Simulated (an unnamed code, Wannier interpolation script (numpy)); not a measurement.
## AlPt: Hall response under strain

How sensitive is the Hall response of AlPt to the lattice?

Calculated with the unnamed code; PBEsol, plane waves, spinors with spin–orbit coupling; Wannier interpolation.

### Step 1. The starting structure

The structure is cubic, space group Pm-3m (No. 221). Conventional cell: a = 3.092 Å, b = 3.092 Å, c = 3.092 Å, α = 90.00°, β = 90.00°, γ = 90.00°. Nearest to Al lie 8 Pt at 2.68 Å. Nearest to Pt lie 8 Al at 2.68 Å. Farther neighbours are not listed.

The cell is taken from the Materials Project. The cell comes from a database of computed structures and need not be a phase that has been made.

### Step 2. SCF on spinors, the unnamed code

A spin Hall current needs spin–orbit coupling here, so the states are spinors from the start. The run fixes the density and the energy scale for the windows of the Wannier step. A path through the zone is solved too, as a test for the model.

input.yaml

```yaml
crystal:
  lattice:
    - [3.091546, 0.0, 0.0]
    - [0.0, 3.091546, 0.0]
    - [0.0, 0.0, 3.091546]
  atoms:
    - { symbol: Al, position: [0.0, 0.0, 0.0] }
    - { symbol: Pt, position: [0.5, 0.5, 0.5] }
kpoints:
  mp_grid: { grid: [7, 7, 7] }
  band_path:
    path:
      - [0.0, 0.0, 0.0]
      - [0.0, 0.5, 0.0]
      - [0.5, 0.5, 0.0]
      - [0.0, 0.0, 0.0]
      - [0.5, 0.5, 0.5]
      - [0.0, 0.5, 0.0]
    npoints: 15
scf:
  occupations: { method: fermi_dirac, width: 0.05 }
  n_extra_bands: 15
  max_iter: 120
hamiltonian:
  xc: pbesol
magnetization:
  noncollinear: true
  spin_orbit: true
output:
  write_bands: true
  eigenvalues: true
checkpoint:
  write: ck
```

Launch:

```
> dft run input.yaml --threads 4 --pin off --max-ram 9216MiB --backend cpu --events-out ev --progress --plain --runs-dir out
```

Numbers of over 12 decimals in the logs are rounded to 6 here.

The log of the run:

```text
scf.n_extra_bands = 15 over 21 filled bands (N_el = 21.0): the run solves 36 bands
Engine: dft, x86_64-unknown-linux-gnu
Pseudopotentials: kind: paw_fr
Pseudopotential: Al, paw_fr, valence charge 3, recommended cutoff 420 eV (normal), Al.paw#standard-fr
Pseudopotential: Pt, paw_fr, valence charge 18, recommended cutoff 420 eV (normal), Pt.paw#standard-fr
Functional definition: PBEsol
[...]
k-point 0: bands = [... 17 lower, 13.9696, 14.7455, 14.7455, 19.9879, 19.9879, 20.9101, 20.9101, 20.9101, ... 11 higher]
  k-point 1: bands = [... 17 lower, 13.8528, 14.5590, 14.5590, 18.8386, 18.8386, 20.9676, 20.9676, 21.5678, ... 11 higher]
  k-point 2: bands = [... 17 lower, 13.4169, 14.4653, 14.4653, 16.7653, 16.7653, 22.4605, 22.4605, 23.1358, ... 11 higher]
  k-point 19: bands = [... 17 lower, 15.0678, 16.5403, 16.5403, 17.9070, 17.9070, 18.5675, 18.5675, 19.2143, ... 11 higher]
[key lines of the parts left out:]
SCF converged after 8 iterations
Magnetization: |M| = 0.0000 μB,  M = (+0.0000, +0.0000, +0.0000) μB
Free energy (F): -12944.127169 eV
Fermi energy:    16.987898 eV
```

It took 3 s on 4 threads of AMD EPYC 9R14 (Zen 4), shared host; peak memory 0.46 GiB; 7.7 s of CPU time.

Read from the output:

* Fermi energy: 16.99 eV

The run, held to time reversal, converged; its Fermi energy lies at 16.99 eV on this program's zero.

### Step 3. Overlaps and projections

Hall sums need up to millions of k-points, far too many to solve directly. Wannier functions carry the Hamiltonian from a coarse mesh to any point. States in the frozen window are kept exactly on the mesh, and the wide outer window gives the s and p orbitals states to project on.

Trial orbitals: Al 3s, Al 3p, Pt 6s, Pt 6p and Pt 5d (26 spinor functions). The windows are counted from the Fermi energy of the run before: outer to 41.3 eV above it, frozen to 3.0 eV.

input.yaml, the sections that differ from step 2:

```yaml
kpoints:
  mp_grid: { grid: [7, 7, 7] }
checkpoint:
  read: ck
output:
  wannier:
    kmesh: [5, 5, 5]
    projections:
      - { species: Al, l: s, shell: 3 }
      - { species: Al, l: p, shell: 3 }
      - { species: Pt, l: s, shell: 6 }
      - { species: Pt, l: p, shell: 6 }
      - { species: Pt, l: d, shell: 5 }
    seedname: w
    disentanglement: { window: [5.1, 58.31], frozen_window: [5.1, 19.99] }
# crystal, scf, hamiltonian, magnetization: as in step 2
```

The log of the run:

```text
Pt: the file doesn't list 6p, so it is added from the neutral free atom; the dataset's partial waves leave at most 1.5e-2 of an orbital's norm unspanned inside its sphere
[...]
Crystal: 2 atoms, lattice volume = 29.548 Å³
Basis set: ecut = 420 eV, 587 PW (Γ)
Bands: 36, of which v1, the nominal top of the filled ones, is band 21 counted from 1 (20 counted from 0)
[...]
k-point 0: bands = [... 17 lower, 13.9696, 14.7455, 14.7455, 19.9879, 19.9879, 20.9101, 20.9101, 20.9101, ... 11 higher]
  k-point 1: bands = [... 17 lower, 13.8528, 14.5590, 14.5590, 18.8386, 18.8386, 20.9676, 20.9676, 21.5678, ... 11 higher]
  k-point 2: bands = [... 17 lower, 13.4169, 14.4653, 14.4653, 16.7653, 16.7653, 22.4605, 22.4605, 23.1358, ... 11 higher]
  k-point 19: bands = [... 17 lower, 15.0678, 16.5403, 16.5403, 17.9070, 17.9070, 18.5675, 18.5675, 19.2143, ... 11 higher]
[key lines of the parts left out:]
SCF converged after 3 iterations
Magnetization: |M| = 0.0000 μB,  M = (+0.0000, +0.0000, +0.0000) μB
Free energy (F): -12944.127169 eV
Fermi energy:    16.987901 eV
```

Wall time 6.2 s (4 threads); peak memory 0.7 GiB.

The run warns that some states missed the solver's threshold; the test on the path below shows whether that reached the model.

The run wrote the overlaps, projections and energies for the next step.

### Step 4. Sums over the zone

The spin Berry curvature peaks sharply where spin–orbit coupling splits states near the Fermi energy, so the sum is repeated on finer meshes, and a temperature smooths the occupation step.

A script picks the subspace from the projections, lowers the spread by a short descent, and takes spin and orbital operators from the orthonormalised projections. Pairs of states closer than 0.02 eV are damped in the spin and orbital sums (the key broadening serves the optics alone). Meshes are rounded to multiples of the Wannier mesh, and the results are averaged over the point group, which imposes its zeros and equalities. The tops of the windows are set anew from the energies on the Wannier mesh. 

berry.in

```
seed = w
model = projections
fermi_energy = 16.98790
temperature = 300
threads = 4
electrons = 13
meshes = 30 30 30  70 70 70  100 100 100
reduce_mesh = true
outer_window = 5.1 57.51
frozen_window = 5.1 19.99
subspace_iterations = 15
spread_steps = 150
start = atomic
broadening = 0.2
bands_file = bands.tsv
path = 0 0 0  0 0.5 0  0.5 0.5 0  0 0 0  0.5 0.5 0.5  0 0.5 0
check_window = 1.5
```

Launch:

```
> python berry.py berry.in
```

The log of the run:

```text
Wannier interpolation of Berry-phase quantities

 bands 76, functions 26, k-points 125 (5 5 5), neighbours 6
 states in the outer window: 56 to 66; frozen: 14 to 18
 subspace: Omega_I = 21.4956 A^2 after 15 iterations; least singular value of the projections 9.32e-02; spread descent 49 steps; share on the trial orbitals 0.9858
 total spread 35.8207 A^2
   n      centre (A)                     spread (A^2)
   1    0.0000    0.0000    0.0000     1.3848
   2    0.0000    0.0000    0.0000     1.3848
   3    0.0000    0.0000    0.0000     1.4269
   4    0.0000    0.0000    0.0000     1.4269
   5    0.0000    0.0000    0.0000     1.4270
   6    0.0000    0.0000    0.0000     1.4270
[...]
sums are averaged over 96 operations of the point group (48 with time reversal)
 Fermi level of the model for 13 electrons at 300 K: 16.7660 eV (-222 meV from the typed one)

 bands on the path within 1.5 eV of the Fermi level: miss against the run's own, r.m.s. 58.3 meV, largest 191 meV (302 levels)
 model ready after 8 s

 anomalous Hall conductivity at the Fermi level (S/cm)
   mesh            T = 0: yz          zx          xy    |  T: yz          zx          xy       seconds   points summed
   30   30   30          0.0         0.0         0.0  |         0.0         0.0         0.0       6.4     27000
   70   70   70          0.0         0.0         0.0  |         0.0         0.0         0.0       3.7     15000
  100  100  100          0.0         0.0         0.0  |         0.0         0.0         0.0       8.2     35750
 mesh 30 30 30: spin Hall z:xy x:yz y:zx     437.3     437.3     437.3; orbital    -303.7    -303.7    -303.7; Nernst   0.000   0.000   0.000
 mesh 70 70 70: spin Hall z:xy x:yz y:zx     428.7     428.7     428.7; orbital    -288.8    -288.8    -288.8; Nernst   0.000   0.000   0.000
 mesh 100 100 100: spin Hall z:xy x:yz y:zx     427.7     427.7     427.7; orbital    -287.4    -287.4    -287.4; Nernst   0.000   0.000   0.000
 largest part removed by the averaging on the shifted mesh 30 30 30 (noise of model and mesh): ahc 0, shc 12, ohc 48

 at the Fermi level, T = 300 K: states below 13.000, density of states 0.759 /eV a cell
[...]
plasma energies xx yy zz (eV):    7.250    7.250    7.250
[...]
spin Hall conductivity ((hbar/e) S/cm); rows current, columns field
   x         0.0        0.0        0.0
             0.0        0.0      427.7
             0.0     -427.7        0.0
   y         0.0        0.0     -427.7
             0.0        0.0        0.0
           427.7        0.0        0.0
   z         0.0      427.7        0.0
          -427.7        0.0        0.0
             0.0        0.0        0.0
 orbital (atom-centred) Hall conductivity ((hbar/e) S/cm); rows current, columns field
   x         0.0        0.0        0.0
             0.0        0.0     -287.4
             0.0      287.4        0.0
   y         0.0        0.0      287.4
             0.0        0.0        0.0
          -287.4        0.0        0.0
   z         0.0     -287.4        0.0
           287.4        0.0        0.0
             0.0        0.0        0.0
[...]
done after 26 s
```

Run time: 27 s. Hardware: 4 threads; peak memory 0.38 GiB.

The model misses the run's bands near the Fermi energy by more than 50 meV r.m.s. or 400 meV, so its sums are not taken as properties.

This step gave:

| Item | Value |
| --- | --- |
| least singular value of the projections | 0.09319 |
| miss along the path near the Fermi energy, r.m.s. | 0.05827 eV |
| miss along the path near the Fermi energy, largest | 0.1913 eV |

### Step 5. Self-consistent run, the unnamed code

The cell is changed (volume strain +0.030, counted from the unstrained cell), and the chain is run anew.

The cell differs from the one that the last finished run ended in (a 3.092 → 3.122 Å, b 3.092 → 3.122 Å, c 3.092 → 3.122 Å).

input.yaml, the sections that differ from step 3:

```yaml
crystal:
  lattice:
    - [3.12215736, 0.0, 0.0]
    - [0.0, 3.12215736, 0.0]
    - [0.0, 0.0, 3.12215736]
  atoms:
    - { symbol: Al, position: [0.0, 0.0, 0.0] }
    - { symbol: Pt, position: [0.5, 0.5, 0.5] }
kpoints:
  mp_grid: { grid: [7, 7, 7] }
  band_path:
    path:
      - [0.0, 0.0, 0.0]
      - [0.0, 0.5, 0.0]
      - [0.5, 0.5, 0.0]
      - [0.0, 0.0, 0.0]
      - [0.5, 0.5, 0.5]
      - [0.0, 0.5, 0.0]
    npoints: 15
output:
  write_bands: true
  eigenvalues: true
checkpoint:
  write: ck
# scf, hamiltonian, magnetization: as in step 3
```

Launch:

```
> dft run input.yaml --threads 4 --pin off --max-ram 9216MiB --backend cpu --events-out ev --progress --plain --runs-dir out
```

The log of the run:

```text
[...]
Crystal: 2 atoms, lattice volume = 30.434 Å³
Basis set: ecut = 420 eV, 619 PW (Γ)
Bands: 36, of which v1, the nominal top of the filled ones, is band 21 counted from 1 (20 counted from 0)
Symmetry: 48 space group operations + 48 with time reversal
[...]
k-points: 20 of 343
Projection manifold: j_resolved (fully-relativistic pseudo-atomic orbitals)
[...]
k-point 0: bands = [... 17 lower, 13.4272, 14.1931, 14.1931, 19.3348, 19.3348, 20.2265, 20.2265, 20.2265, ... 11 higher]
  k-point 1: bands = [... 17 lower, 13.3186, 14.0131, 14.0131, 18.1721, 18.1721, 20.2831, 20.2831, 20.8656, ... 11 higher]
  k-point 2: bands = [... 17 lower, 12.9114, 13.9156, 13.9156, 16.1204, 16.1204, 21.7462, 21.7462, 22.4007, ... 11 higher]
  k-point 19: bands = [... 17 lower, 14.4866, 15.9569, 15.9569, 17.1687, 17.1687, 17.9487, 17.9487, 18.5780, ... 11 higher]
[key lines of the parts left out:]
SCF converged after 7 iterations
Magnetization: |M| = 0.0000 μB,  M = (+0.0000, +0.0000, +0.0000) μB
Free energy (F): -12944.079124 eV
Fermi energy:    16.337873 eV
```

Elapsed: 2 s, on 4 threads; peak memory 0.46 GiB; 6.7 s of CPU time.

Numbers from this step:

```
Fermi energy : 16.34 eV
```

The run, held to time reversal, converged; its Fermi energy lies at 16.34 eV on this program's zero.

### Step 6. Overlaps and projections

The Wannier step is made anew for this run.

Trial orbitals: Al 3s, Al 3p, Pt 6s, Pt 6p and Pt 5d (26 spinor functions). The windows are counted from the Fermi energy of the run before: outer to 40.5 eV above it, frozen to 3.0 eV.

input.yaml, the sections that differ from step 5:

```yaml
kpoints:
  mp_grid: { grid: [7, 7, 7] }
checkpoint:
  read: ck
output:
  wannier:
    kmesh: [5, 5, 5]
    projections:
      - { species: Al, l: s, shell: 3 }
      - { species: Al, l: p, shell: 3 }
      - { species: Pt, l: s, shell: 6 }
      - { species: Pt, l: p, shell: 6 }
      - { species: Pt, l: d, shell: 5 }
    seedname: w
    disentanglement: { window: [4.74, 56.85], frozen_window: [4.74, 19.34] }
# crystal, scf, hamiltonian, magnetization: as in step 5
```

The log of the run:

```text
[...]
Crystal: 2 atoms, lattice volume = 30.434 Å³
Basis set: ecut = 420 eV, 619 PW (Γ)
Bands: 36, of which v1, the nominal top of the filled ones, is band 21 counted from 1 (20 counted from 0)
Symmetry: 48 space group operations + 48 with time reversal
[...]
k-points: 20 of 343
Projection manifold: j_resolved (fully-relativistic pseudo-atomic orbitals)
[...]
k-point 0: bands = [... 17 lower, 13.4273, 14.1932, 14.1932, 19.3348, 19.3348, 20.2264, 20.2264, 20.2264, ... 11 higher]
  k-point 1: bands = [... 17 lower, 13.3187, 14.0131, 14.0131, 18.1721, 18.1721, 20.2831, 20.2831, 20.8656, ... 11 higher]
  k-point 2: bands = [... 17 lower, 12.9114, 13.9157, 13.9157, 16.1204, 16.1204, 21.7462, 21.7462, 22.4007, ... 11 higher]
  k-point 19: bands = [... 17 lower, 14.4866, 15.9569, 15.9569, 17.1686, 17.1686, 17.9488, 17.9488, 18.5780, ... 11 higher]
[key lines of the parts left out:]
SCF converged after 3 iterations
Magnetization: |M| = 0.0000 μB,  M = (+0.0000, +0.0000, +0.0000) μB
Free energy (F): -12944.079124 eV
Fermi energy:    16.337903 eV
```

The job ended after 6.3 s (4 threads; peak memory 0.71 GiB).

The run warns that some states missed the solver's threshold; the test on the path below shows whether that reached the model.

The run wrote the overlaps, projections and energies for the next step.

### Step 7. Sums over the zone

The script again builds its own model from the overlaps and sums it.

berry.in

```
seed = w
model = projections
fermi_energy = 16.33787
temperature = 300
threads = 4
electrons = 13
meshes = 30 30 30  65 65 65  100 100 100
reduce_mesh = true
outer_window = 4.74 56.03
frozen_window = 4.74 19.34
subspace_iterations = 15
spread_steps = 150
start = atomic
l_leaves_out = 4  # p shells of the metals
broadening = 0.1
bands_file = bands.tsv
path = 0 0 0  0 0.5 0  0.5 0.5 0  0 0 0  0.5 0.5 0.5  0 0.5 0
check_window = 1.5
```

Launch:

```
> python berry.py berry.in
```

The log of the run:

```text
Wannier interpolation of Berry-phase quantities

 bands 76, functions 26, k-points 125 (5 5 5), neighbours 6
 states in the outer window: 56 to 66; frozen: 14 to 18
 subspace: Omega_I = 21.6727 A^2 after 15 iterations; least singular value of the projections 9.88e-02; spread descent 49 steps; share on the trial orbitals 0.9860
 total spread 36.1493 A^2
   n      centre (A)                     spread (A^2)
   1    0.0000    0.0000    0.0000     1.3972
   2    0.0000    0.0000    0.0000     1.3972
   3    0.0000    0.0000    0.0000     1.4411
   4    0.0000    0.0000    0.0000     1.4411
   5    0.0000    0.0000    0.0000     1.4411
   6    0.0000    0.0000    0.0000     1.4411
[...]
sums are averaged over 96 operations of the point group (48 with time reversal)
 Fermi level of the model for 13 electrons at 300 K: 16.1307 eV (-207 meV from the typed one)

 bands on the path within 1.5 eV of the Fermi level: miss against the run's own, r.m.s. 54.8 meV, largest 180 meV (310 levels)
 model ready after 7 s

 anomalous Hall conductivity at the Fermi level (S/cm)
   mesh            T = 0: yz          zx          xy    |  T: yz          zx          xy       seconds   points summed
   30   30   30          0.0         0.0         0.0  |         0.0         0.0         0.0       6.2     27000
   65   65   65          0.0         0.0         0.0  |         0.0         0.0         0.0       2.5     10500
  100  100  100          0.0         0.0         0.0  |         0.0         0.0         0.0       8.2     35750
 mesh 30 30 30: spin Hall z:xy x:yz y:zx     466.5     466.5     466.5; orbital     162.0     162.0     162.0; Nernst   0.000   0.000   0.000
 mesh 65 65 65: spin Hall z:xy x:yz y:zx     455.5     455.5     455.5; orbital     175.3     175.3     175.3; Nernst   0.000   0.000   0.000
 mesh 100 100 100: spin Hall z:xy x:yz y:zx     456.0     456.0     456.0; orbital     174.7     174.7     174.7; Nernst   0.000   0.000   0.000
 largest part removed by the averaging on the shifted mesh 30 30 30 (noise of model and mesh): ahc 0, shc 13, ohc 37

 at the Fermi level, T = 300 K: states below 13.000, density of states 0.771 /eV a cell
[...]
plasma energies xx yy zz (eV):    7.151    7.151    7.151
[...]
spin Hall conductivity ((hbar/e) S/cm); rows current, columns field
   x         0.0        0.0        0.0
             0.0        0.0      456.0
             0.0     -456.0        0.0
   y         0.0        0.0     -456.0
             0.0        0.0        0.0
           456.0        0.0        0.0
   z         0.0      456.0        0.0
          -456.0        0.0        0.0
             0.0        0.0        0.0
 orbital (atom-centred) Hall conductivity ((hbar/e) S/cm); rows current, columns field
   x         0.0        0.0        0.0
             0.0        0.0      174.7
             0.0     -174.7        0.0
   y         0.0        0.0     -174.7
             0.0        0.0        0.0
           174.7        0.0        0.0
   z         0.0      174.7        0.0
          -174.7        0.0        0.0
             0.0        0.0        0.0
[...]
done after 24 s
```

It took 24 s on 4 threads; peak memory 0.38 GiB; 79 s of CPU time.

The model misses the run's bands near the Fermi energy by more than 50 meV r.m.s. or 400 meV, so its sums are not taken as properties.

Read from the output:

| Property | Result |
| --- | --- |
| least singular value of the projections | 0.09881 |
| miss along the path near the Fermi energy, r.m.s. | 0.05476 eV |
| miss along the path near the Fermi energy, largest | 0.1798 eV |

### Step 8. Self-consistent run, the unnamed code

The cell is changed (axial strain -0.040, counted from the unstrained cell), and the chain is run anew.

The cell differs from the one that the last finished run ended in (a 3.122 → 3.155 Å, b 3.122 → 3.155 Å, c 3.122 → 2.968 Å).

input.yaml, the sections that differ from step 6:

```yaml
crystal:
  lattice:
    - [3.15529592, 0.0, 0.0]
    - [0.0, 3.15529592, 0.0]
    - [0.0, 0.0, 2.96788416]
  atoms:
    - { symbol: Al, position: [0.0, 0.0, 0.0] }
    - { symbol: Pt, position: [0.5, 0.5, 0.5] }
kpoints:
  mp_grid: { grid: [7, 7, 7] }
  band_path:
    path:
      - [0.0, 0.0, 0.0]
      - [0.0, 0.5, 0.0]
      - [0.5, 0.5, 0.0]
      - [0.0, 0.0, 0.0]
      - [0.0, 0.0, 0.5]
      - [0.0, 0.5, 0.5]
    npoints: 15
output:
  write_bands: true
  eigenvalues: true
checkpoint:
  write: ck
# scf, hamiltonian, magnetization: as in step 6
```

Launch:

```
> dft run input.yaml --threads 4 --pin off --max-ram 9216MiB --backend cpu --events-out ev --progress --plain --runs-dir out
```

The log of the run:

```text
[...]
Crystal: 2 atoms, lattice volume = 29.548 Å³
Basis set: ecut = 420 eV, 577 PW (Γ)
Bands: 36, of which v1, the nominal top of the filled ones, is band 21 counted from 1 (20 counted from 0)
Symmetry: 16 space group operations + 16 with time reversal
[...]
k-points: 40 of 343
Projection manifold: j_resolved (fully-relativistic pseudo-atomic orbitals)
[...]
k-point 0: bands = [... 17 lower, 14.0870, 14.7840, 14.7840, 19.6168, 19.6168, 20.3275, 20.3275, 21.9438, ... 11 higher]
  k-point 1: bands = [... 17 lower, 13.7654, 14.4563, 14.4563, 19.6899, 19.6899, 20.5129, 20.5129, 21.0597, ... 11 higher]
  k-point 2: bands = [... 17 lower, 13.2922, 14.2854, 14.2854, 17.3926, 17.3926, 22.0419, 22.0419, 22.7149, ... 11 higher]
  k-point 39: bands = [... 17 lower, 15.0749, 16.5630, 16.5630, 17.9308, 17.9308, 18.5647, 18.5647, 19.2104, ... 11 higher]
[key lines of the parts left out:]
SCF converged after 7 iterations
Magnetization: |M| = 0.0000 μB,  M = (+0.0000, +0.0000, +0.0000) μB
Free energy (F): -12944.110577 eV
Fermi energy:    16.853284 eV
```

Run time: 2.4 s. Hardware: 4 threads; peak memory 0.51 GiB.

This step gave:

```yaml
fermi_energy: 16.85 eV
```

The run, held to time reversal, converged; its Fermi energy lies at 16.85 eV on this program's zero.

[end of part 1 of 2]

[Logs and program files are shortened in this print: banners, set-up blocks, solver, clock and traceback lines can be left out without a mark of their own.]

[Logs are printed without paths, hosts, clocks, repeated set-up lines and the standing remarks that a program may print on its own settings, such as how far it seeks lower states.]

[Hosts, paths, dates, database ids (printed as entryN), source tags and the programs' standing remarks are cut or masked in the printed files.]

[Where a cell is said to come from a database of computed structures, the database is the Materials Project.]

[Lattice constants of own cells that a recipe calls measured were typed without a cited source.]
